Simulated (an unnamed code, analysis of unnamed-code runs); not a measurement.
# Al2O3 (R-3c):Ti_Al (−1), core-level shifts

Aim: core-level binding energies of the atoms next to Ti_Al in Al2O3 (R-3c), against far atoms. Model: a cell of 80 host atoms with 1 Al taken out and 1 Ti put in, relaxed beforehand.

Method: plane-wave PAW DFT, PBE; single point of a charged defect supercell with a full core hole on one atom; PAW set soft_1, in the unnamed code.

### 1. The starting structure

The cell holds 80 atoms: 31 Al, 1 Ti and 48 O. Cell: a = 10.361 Å, b = 10.361 Å, c = 10.361 Å, α = 55.3°, β = 55.3°, γ = 55.3°. It derives from Al2O3 (space group R-3c). Nearest the centre at fractional (0.426, 0.426, 0.426): Ti2 at 0.07 Å, O26 at 2.07 Å, O20 at 2.07 Å, O49 at 2.07 Å, O25 at 2.10 Å, O47 at 2.10 Å, O18 at 2.10 Å, Al1 at 2.66 Å. The cell carries charge −1.

The cell's shortest repeat is 9.6 Å.

### 2. A core hole on one atom

The cell is charged (−1), so each hole is a run of its own, at one more unit of charge.

File core.qm1_M2.O_a/input.yaml:

```yaml
crystal:
  lattice:
    - [4.80788353, 2.77583285, 8.7484142]
    - [-4.80788353, 2.77583285, 8.7484142]
    - [0.0, -5.5516657, 8.7484142]
  atoms:
    - { symbol: Al, position: [0.32474731914, 0.32428484831, 0.32499635086] }
    - { symbol: Ti, position: [0.42884129598, 0.42841124019, 0.42908733241] }
    - { symbol: Al, position: [0.07405137301, 0.07359468205, 0.0742587312] }
    - { symbol: Al, position: [0.17583020811, 0.17536342772, 0.1760347881] }
    - { symbol: O, position: [0.22221039253, 0.02755530922, 0.37457437199] }
    - { symbol: O, position: [0.47180551035, 0.12506806168, 0.27693595085] }
    - { symbol: O, position: [0.02802669096, 0.37391502883, 0.22240273945] }
    - { symbol: O, position: [0.37437487489, 0.22174483212, 0.02821416089] }
    - { symbol: O, position: [0.12551498142, 0.27628728257, 0.47200747976] }
    - { symbol: O, position: [0.27674405833, 0.47133889516, 0.1257287437] }
    - { symbol: Al, position: [0.32298120863, 0.3223773212, 0.82632823146] }
    - { symbol: Al, position: [0.42456846221, 0.42668003181, 0.92669445196] }
    - { symbol: Al, position: [0.0758948099, 0.07223562522, 0.57426547991] }
    - { symbol: Al, position: [0.1756363264, 0.1745748141, 0.67685116169] }
    - { symbol: O, position: [0.22133905112, 0.02736524037, 0.87566969976] }
    - { symbol: O, position: [0.47136549418, 0.1244182912, 0.77864441633] }
    - { symbol: O, position: [0.02717271198, 0.37402268768, 0.72265718652] }
    - { symbol: O, position: [0.37441086531, 0.20976643218, 0.53093479315] }
    - { symbol: O, position: [0.12311702039, 0.27761813498, 0.97440074496] }
    - { symbol: O, position: [0.25913837246, 0.47586142932, 0.64619018011] }
    - { symbol: Al, position: [0.32285955704, 0.82565916065, 0.32317826017] }
    - { symbol: Al, position: [0.42714206011, 0.92604972514, 0.42477549061] }
    - { symbol: Al, position: [0.07271185795, 0.57361131458, 0.07608311543] }
    - { symbol: Al, position: [0.17502138267, 0.67619383347, 0.17585048687] }
    - { symbol: O, position: [0.21023012657, 0.53029782337, 0.3746138404] }
    - { symbol: O, position: [0.47636406913, 0.64556992046, 0.25931200826] }
    - { symbol: O, position: [0.02781952022, 0.87501296055, 0.22153854236] }
    - { symbol: O, position: [0.37447649931, 0.72199130264, 0.02738660734] }
    - { symbol: O, position: [0.12488441055, 0.77798058275, 0.47155619644] }
    - { symbol: O, position: [0.2780803092, 0.97373416764, 0.12331652563] }
    - { symbol: Al, position: [0.32428727624, 0.82337718739, 0.82415948932] }
    - { symbol: Al, position: [0.42729383223, 0.92533983575, 0.92555630237] }
    - { symbol: Al, position: [0.0757244708, 0.57220971381, 0.57404696855] }
    - { symbol: Al, position: [0.17418762148, 0.6739468806, 0.67991353611] }
    - { symbol: O, position: [0.22086364324, 0.52941783544, 0.87916180698] }
    - { symbol: O, position: [0.47194280781, 0.62439787867, 0.77823867851] }
    - { symbol: O, position: [0.02870030595, 0.87400333702, 0.72282148812] }
    - { symbol: O, position: [0.37517388837, 0.72039707991, 0.52775660886] }
    - { symbol: O, position: [0.12433492151, 0.77872098402, 0.9726353223] }
    - { symbol: O, position: [0.27742920928, 0.96773024495, 0.6260804358] }
    - { symbol: Al, position: [0.8261319822, 0.32252790626, 0.32304491316] }
    - { symbol: Al, position: [0.92649422023, 0.42411860223, 0.4273471581] }
    - { symbol: Al, position: [0.57407031233, 0.07543813914, 0.07290328277] }
    - { symbol: Al, position: [0.67664174832, 0.17518564182, 0.17524912095] }
    - { symbol: O, position: [0.72246739549, 0.02671574993, 0.3746760567] }
    - { symbol: O, position: [0.97420242826, 0.12265826424, 0.27828098088] }
    - { symbol: O, position: [0.53075422175, 0.37393367015, 0.21048342269] }
    - { symbol: O, position: [0.87546824682, 0.22087771968, 0.02802664429] }
    - { symbol: O, position: [0.64601906335, 0.25868017329, 0.47650458483] }
    - { symbol: O, position: [0.77845185698, 0.47091062537, 0.12507617559] }
    - { symbol: Al, position: [0.82395889306, 0.3238298216, 0.82402862636] }
    - { symbol: Al, position: [0.92536105713, 0.42682726267, 0.92600099071] }
    - { symbol: Al, position: [0.57383215632, 0.07533275754, 0.57283222311] }
    - { symbol: Al, position: [0.67976076978, 0.17370866236, 0.67459306281] }
[... 1 line left out ...]
    - { symbol: O_a, position: [0.97243192452, 0.12387985082, 0.77937766813] }
[... 4 lines left out ...]
    - { symbol: Al, position: [0.82382451136, 0.82350636127, 0.32449455508] }
    - { symbol: Al, position: [0.92578587237, 0.92492291502, 0.42748789259] }
    - { symbol: Al, position: [0.57264598836, 0.57339801126, 0.07596986959] }
    - { symbol: Al, position: [0.67441149936, 0.67928816774, 0.1743811873] }
[... 4 lines left out ...]
    - { symbol: O, position: [0.62484631897, 0.77758434392, 0.47216268593] }
    - { symbol: O, position: [0.77917936759, 0.97197908398, 0.12453649849] }
    - { symbol: Al, position: [0.82377261073, 0.82329110367, 0.82395515642] }
    - { symbol: Al, position: [0.9260340479, 0.92558218628, 0.92623279853] }
    - { symbol: Al, position: [0.57373533233, 0.57327885988, 0.57393768684] }
    - { symbol: Al, position: [0.67630813206, 0.67586218187, 0.67652383468] }
    - { symbol: O, position: [0.72129997842, 0.52767202866, 0.87498682632] }
    - { symbol: O, position: [0.96556774178, 0.62687330751, 0.78184346847] }
    - { symbol: O, position: [0.52812492043, 0.87432629321, 0.72150630567] }
    - { symbol: O, position: [0.87476356689, 0.72085211242, 0.52833536766] }
    - { symbol: O, position: [0.62735297231, 0.7811922632, 0.96573897949] }
    - { symbol: O, position: [0.7816524693, 0.96509364702, 0.6275462053] }
basis:
  ecutwfc: 420
  xc_grid: 2
hamiltonian:
  xc: pbe
  pseudopotentials: { kind: paw, core_hole: { O_a: "1s" }, paw: { folder: soft_1 } }
kpoints:
  mp_grid: { grid: [1, 1, 1] }
magnetization:
  spin_polarized: true
  initial_magnetization: 2
  spin_locking: { lock_magnetization: hard }
scf:
  occupations: { method: fermi_dirac, width: 0.01 }
  max_iter: 80
output: {}
```

Command:

```console
$ dft run input.yaml --threads 4 --pin off --max-ram 7536MiB --backend cpu --events-out ev --progress --plain --runs-dir out
```

Numbers of over 12 decimals in the logs are rounded to 6 here.

Output:

```text
[... repeated set-up lines and file paths are left out, and long positions are rounded to six places ...]
Engine: dft, aarch64-unknown-linux-gnu
Pseudopotentials: kind: paw
Pseudopotential: Al, paw, valence charge 3, recommended cutoff 420 eV (normal), soft_1/Al.paw
Pseudopotential: Ti, paw, valence charge 12, recommended cutoff 420 eV (normal), soft_1/Ti.paw
Pseudopotential: O, paw, valence charge 6, recommended cutoff 420 eV (normal), soft_1/O.paw
Pseudopotential: O_a, paw, valence charge 7, recommended cutoff 420 eV (normal), soft_1/O.paw, 1s core hole on 1 atom (core spin parallel to the valence's): core energy change +676.465605 eV an atom, in the total energy; [...]
Several datasets of one element share the cell: O, O_a
Functional definition: PBE
  parameter kappa = 0.804
  parameter beta = 0.066725
  exchange = pbe_x(kappa = kappa, mu = beta*pi^2/3)
  correlation = pbe_c(beta = beta)
Crystal: 80 atoms, lattice volume = 700.532 Å³
Basis set: ecut = 420 eV, 13721 PW (Γ), exchange–correlation on 144×144×144 points (8 copies of the dense FFT grid, shifted against one another)
Bands: 278, of which v1, the nominal top of the filled ones, is band 197 counted from 1 (196 counted from 0)
Symmetry: 1 space group operations
Space group: P1 (ITA 1), of the structure as read, at distance tolerance 8.9e-5 Å
Magnetic group: BNS 1.1 (UNI 1), of the structure as read, at distance tolerance 8.9e-5 Å
k-points: 1
Non-local potential: Al, projectors of the file, l = 0: 2, l = 1: 2, l = 2: 1
Non-local potential: Ti, projectors of the file, l = 0: 3, l = 1: 2, l = 2: 3, l = 3: 1
Non-local potential: O, projectors of the file, l = 0: 2, l = 1: 2, l = 2: 1
Non-local potential: O_a, projectors of the file, l = 0: 2, l = 1: 2, l = 2: 1
PAW form: soft (Blöchl's): semilocal exchange-correlation on the pseudo side does not see the compensation charge
PAW one-centre angular grid: Al, 110 points (default); XC on 64 Gauss nodes
PAW one-centre angular grid: Ti, 590 points (default); XC on 64 Gauss nodes
PAW one-centre angular grid: O, 110 points (default); XC on 64 Gauss nodes
PAW one-centre angular grid: O_a, 110 points (default); XC on its mesh's 2293 points in the sphere
Initial density: superposition of atomic densities (chi_scale 0.1, normalization cell, long waves kept (reshape's long-wave potential 0.38 eV rms))
Starting moments: Σ|m| = 2 μB on 80 of 80 sites
Initial wavefunctions: pseudopotential atomic-orbital guess
Functional: x = pbe(κ = 0.804, μ = 0.219515), c = pbe(β = 0.066725)
SCF iter   1: F=—  HF=-46022.434674 eV  |F-HF|=—  |Δ(HF+E_count)|=         —  Δρ=7.65e-2 (↑7.65e-2 ↓7.21e-2)  dr2=2.38e2  dr2_m=1.75e-1  M=2.000 μB ∫|m|=2.174 μB  β_m=0.30  ethr=3.10e-3  ⟨swp⟩=6.5  Hψ=2467  notcnv=0  defer=65
preconditioner: auto → Kerker (q_TF=auto, 2.479 Å⁻¹)  [metal: Δε(μ)=0.013 eV  Ē_g=17.463 eV  σ=0.010 eV  W_gap=0.30  n_scr=174 (ndim 8)  ℏωp=27.6 eV  f_vac=0.000  D(μ)=65.36/eV (n_scr^D=820)]
spin=Collinear: Kerker preconditioning applied to the charge; magnetization (m = ρ↑ − ρ↓) channel mixes plain (no charge-response kernel on spin).
SCF iter   2: F=—  HF=-45998.228848 eV  |F-HF|=—  |Δ(HF+E_count)|=    2.42e1  Δρ=4.14e-2 (↑3.98e-2 ↓4.14e-2)  dr2=4.93e1  dr2_m=1.61e0  M=2.000 μB ∫|m|=2.314 μB  β_m=0.38  ethr=3.10e-3  ⟨swp⟩=4.0  Hψ=1068  notcnv=0  defer=148
SCF iter   3: F=—  HF=-45989.269300 eV  |F-HF|=—  |Δ(HF+E_count)|=    8.96e0  Δρ=2.27e-2 (↑2.27e-2 ↓1.91e-2)  dr2=1.67e1  dr2_m=5.31e-1  M=2.000 μB ∫|m|=2.304 μB  β_m=0.45  ethr=3.10e-3  ⟨swp⟩=2.5  Hψ=1134  notcnv=0  defer=148
SCF iter   4: F=—  HF=-45987.146883 eV  |F-HF|=—  |Δ(HF+E_count)|=    2.12e0  Δρ=1.51e-2 (↑1.51e-2 ↓1.05e-2)  dr2=7.76e0  dr2_m=1.56e-1  M=2.000 μB ∫|m|=2.350 μB  β_m=0.67  ethr=3.10e-3  ⟨swp⟩=2.0  Hψ=651  notcnv=0  defer=150
SCF iter   5: F=—  HF=-45986.017512 eV  |F-HF|=—  |Δ(HF+E_count)|=    1.13e0  Δρ=5.60e-3 (↑4.48e-3 ↓5.60e-3)  dr2=2.75e0  dr2_m=4.31e-2  M=2.000 μB ∫|m|=2.391 μB  β_m=0.68  ethr=1.97e-3  ⟨swp⟩=3.5  Hψ=738  notcnv=0  defer=152
SCF iter   6: F=—  HF=-45985.712797 eV  |F-HF|=—  |Δ(HF+E_count)|=   3.05e-1  Δρ=4.21e-3 (↑2.68e-3 ↓4.21e-3)  dr2=1.73e0  dr2_m=1.97e-2  M=2.000 μB ∫|m|=2.383 μB  β_m=0.84  ethr=6.97e-4  ⟨swp⟩=2.0  Hψ=650  notcnv=0  defer=152
SCF iter   7: F=—  HF=-45985.284096 eV  |F-HF|=—  |Δ(HF+E_count)|=   4.29e-1  Δρ=2.28e-3 (↑2.28e-3 ↓2.18e-3)  dr2=4.21e-1  dr2_m=4.22e-3  M=2.000 μB ∫|m|=2.361 μB  β_m=0.89  ethr=4.38e-4  ⟨swp⟩=3.5  Hψ=707  notcnv=0  defer=152
SCF iter   8: F=—  HF=-45985.189034 eV  |F-HF|=—  |Δ(HF+E_count)|=   9.51e-2  Δρ=1.46e-3 (↑1.46e-3 ↓1.41e-3)  dr2=5.14e-2  dr2_m=6.79e-3  M=2.000 μB ∫|m|=2.306 μB  β_m=0.86  ethr=1.07e-4  ⟨swp⟩=5.0  Hψ=871  notcnv=0  defer=148
SCF iter   9: F=—  HF=-45985.199306 eV  |F-HF|=—  |Δ(HF+E_count)|=   1.03e-2  Δρ=9.56e-3 (↑9.56e-3 ↓5.30e-4)  dr2=1.61e0  dr2_m=1.55e-1  M=2.000 μB ∫|m|=2.212 μB  β_m=0.93  ethr=1.30e-5  ⟨swp⟩=4.0  Hψ=782  notcnv=0  defer=148  recentre
SCF iter  10: F=—  HF=-45985.189748 eV  |F-HF|=—  |Δ(HF+E_count)|=   9.56e-3  Δρ=2.32e-3 (↑2.32e-3 ↓4.15e-4)  dr2=8.18e-2  dr2_m=8.03e-3  M=2.000 μB ∫|m|=2.324 μB  β_m=0.78  ethr=1.30e-5  ⟨swp⟩=4.0  Hψ=832  notcnv=0  defer=148
[...]
SCF iter  14: F=—  HF=-45985.183940 eV  |F-HF|=—  |Δ(HF+E_count)|=   1.18e-3  Δρ=4.66e-4 (↑4.66e-4 ↓2.15e-5)  dr2=3.88e-3  dr2_m=3.48e-4  M=2.000 μB ∫|m|=2.292 μB  β_m=0.91  ethr=7.04e-6  ⟨swp⟩=2.5  Hψ=420  notcnv=0  defer=148
SCF iter  15: F=—  HF=-45985.184258 eV  |F-HF|=—  |Δ(HF+E_count)|=   3.17e-4  Δρ=9.90e-4 (↑9.90e-4 ↓7.85e-5)  dr2=1.78e-2  dr2_m=1.57e-3  M=2.000 μB ∫|m|=2.269 μB  β_m=0.84  ethr=9.85e-7  ⟨swp⟩=3.0  Hψ=814  notcnv=0  defer=148  recentre
SCF iter  16: F=—  HF=-45985.183864 eV  |F-HF|=—  |Δ(HF+E_count)|=   3.93e-4  Δρ=1.21e-4 (↑1.21e-4 ↓2.11e-5)  dr2=1.68e-4  dr2_m=2.30e-5  M=2.000 μB ∫|m|=2.283 μB  β_m=0.89  ethr=9.85e-7  ⟨swp⟩=2.0  Hψ=421  notcnv=0  defer=148
SCF iter  17: F=—  HF=-45985.183838 eV  |F-HF|=—  |Δ(HF+E_count)|=   2.58e-5  Δρ=4.76e-5 (↑4.76e-5 ↓4.50e-6)  dr2=3.20e-5  dr2_m=3.65e-6  M=2.000 μB ∫|m|=2.283 μB  β_m=0.94  ethr=4.28e-8  ⟨swp⟩=2.0  Hψ=802  notcnv=0  defer=148
SCF iter  18: F=—  HF=-45985.184394 eV  |F-HF|=—  |Δ(HF+E_count)|=   5.56e-4  Δρ=4.85e-5 (↑4.85e-5 ↓1.37e-5)  dr2=4.21e-5  dr2_m=3.66e-6  M=2.000 μB ∫|m|=2.283 μB  β_m=0.93  ethr=8.11e-9  ⟨swp⟩=2.0  Hψ=949  notcnv=0  defer=148
SCF iter  19: F=—  HF=-45985.184396 eV  |F-HF|=—  |Δ(HF+E_count)|=   1.74e-6  Δρ=8.48e-5 (↑8.48e-5 ↓6.33e-6)  dr2=1.27e-4  dr2_m=1.13e-5  M=2.000 μB ∫|m|=2.282 μB  β_m=0.77  ethr=8.11e-9  ⟨swp⟩=2.5  Hψ=802  notcnv=0  defer=148  recentre
SCF iter  20: F=—  HF=-45985.184393 eV  |F-HF|=—  |Δ(HF+E_count)|=   3.11e-6  Δρ=3.37e-5 (↑3.37e-5 ↓1.09e-6)  dr2=2.05e-5  dr2_m=1.80e-6  M=2.000 μB ∫|m|=2.285 μB  β_m=0.60  ethr=8.11e-9  ⟨swp⟩=2.0  Hψ=411  notcnv=0  defer=148
SCF iter  21: F=—  HF=-45985.184392 eV  |F-HF|=—  |Δ(HF+E_count)|=   5.42e-7  Δρ=2.75e-6 (↑2.75e-6 ↓8.12e-7)  dr2=1.16e-7  dr2_m=1.17e-8  M=2.000 μB ∫|m|=2.284 μB  β_m=0.57  ethr=2.54e-11  ⟨swp⟩=2.0  Hψ=1366  notcnv=0
SCF iter  22: F=—  HF=-45985.184392 eV  |F-HF|=—  |Δ(HF+E_count)|=   1.78e-9  Δρ=2.60e-6 (↑2.60e-6 ↓2.13e-7)  dr2=1.13e-7  dr2_m=1.10e-8  M=2.000 μB ∫|m|=2.284 μB  β_m=0.62  ethr=2.54e-11  ⟨swp⟩=2.0  Hψ=958  notcnv=0
SCF iter  23: F=-45985.184392 eV  HF=-45985.184392 eV  |F-HF|=3.76e-9  |Δ(HF+E_count)|=   2.27e-9  Δρ=5.33e-7 (↑5.33e-7 ↓8.33e-8)  dr2=4.40e-9  dr2_m=4.78e-10  M=2.000 μB ∫|m|=2.284 μB  ethr=2.54e-11  ⟨swp⟩=1.0  Hψ=974  notcnv=0
SCF 1 converged in 23 iterations: F = -45985.184392 eV  dr2 = 4.40e-9
  greatest PAW one-centre occupation: 0.999 electrons in one spin orbital (limit 2), on the Ti atom at site 1 (counted from 0), in its partial waves of l = 0
SCF converged after 23 iterations
Stability checked in part: among states of this total moment the steps that led to this state did not find it unstable. No probe was made; neither looks for a lower state of another moment (fixed_total_moment; see scf.lower_state_search)
Magnetization: 2.0000 μB (198.0000 up, 196.0000 down)
Absolute magnetization: 2.2922 μB (∫|ρ↑−ρ↓|, with the PAW one-centre terms)
Spin contamination: 0.0096 ħ² per cell (⟨S²⟩ above its minimum at these occupations)
Per-site moments (μB) at R_I (Å): [(0.000666428, 0.777722), (1.172006, 0.841791), (0.000384767, 0.772403), [... 77 left out ...]
Free energy (F): -45985.184392 eV
Harris-Foulkes:  -45985.184392 eV  (|F-HF|=3.76e-9)
Internal energy: -45985.181622 eV  (E = F + TS)
E sigma→0 (E₀):  -45985.183007 eV
Entropy (-TS):   -0.002771 eV (-0.035 meV/atom)
Fermi energy:    13.125409 (↑ 13.125412, ↓ 10.477441) eV
--- Per-component energies (eV) ---
  E_band       = 259.624103
  E_kinetic    = 9392.990390
  E_local      = -17308.431396  (includes V_loc(G=0)·N_el)
  E_nonlocal   = 2883.771368
  E_hartree    = 6636.609038
  E_xc         = -4812.413813
  E_vxc        = -5560.560933  (∫ρ·V_xc dr)
  E_paw        = -23390.126056  (= ΣΔE_a)
  E_vpaw       = -2421.399257  (= ΣTr[D̂ρ^β])
  E_aug_tail   = 0.038315  (compensation charges beyond the density's cutoff)
  E_ewald      = -20064.085073
  E_core_change = 676.465605  (= ΣΔE_core)
  E_smearing   = -0.002771  (= −TS)
  E_closure    = -0.000000  (closes the sum)
  Σ components = -45985.184392   (vs F -45985.184392, Δ=0.00e0)
```

It took 23 s on 4 threads of Arm Neoverse V1, shared host; peak memory 1.4 GiB; 90 s of CPU time.

### 3. The other atoms

The same input with the label on another atom. Differences of total energies between atoms of one element are shifts of the binding energy; the hole's own image term cancels, but its interaction with the images of the charged defect depends on where it sits, and is left in.

| atom | shell | distance (Å) | shift from the farthest atom (eV) | time |
| --- | --- | --- | --- | --- |
| Al1 | 2p | 2.66 | -0.14 | 2.1 min |
| Al63 | 2p | 2.80 | -0.15 | 21 s |
| Al72 | 2p | 7.06 | +0.00 | 20 s |
| O26 | 1s | 2.07 | -0.71 | 17 s |
| O29 | 1s | 3.25 | -0.10 | 20 s |
| O56 | 1s | 5.42 | +0.00 | 23 s |

### 4. Outcome

| Item | Value |
| --- | --- |
| shift of O 1s on O26, 2.1 Å from the centre | -0.71 eV |
| shift of Al 2p on Al63, 2.8 Å from the centre | -0.15 eV |
| shift of Al 2p on Al1, 2.7 Å from the centre | -0.14 eV |
| shift of O 1s on O29, 3.3 Å from the centre | -0.10 eV |

The largest shift is -0.71 eV, on O26: a lower binding energy, as for an atom that has gained charge or whose hole is screened by the defect's electrons. Total-energy differences hold the final-state screening. The far atom is only some ångströms off, so it stands for the bulk roughly; holes see their images. Limits: sampling at the zone centre alone can move energies of charged and open-shell states by tenths of an eV or more in cells of this size; PBE makes the gap too small and tends to spread out bound carriers.

[Logs are printed without paths, hosts, clocks, repeated set-up lines and the standing remarks that a program may print on its own settings, such as how far it seeks lower states.]

[Hosts, paths, dates, database ids (printed as entryN), source tags and the programs' standing remarks are cut or masked in the printed files.]

[For some hosts the program warned that the k-mesh of the response run may be too coarse for force constants and the static dielectric constant; such warnings are not shown here.]
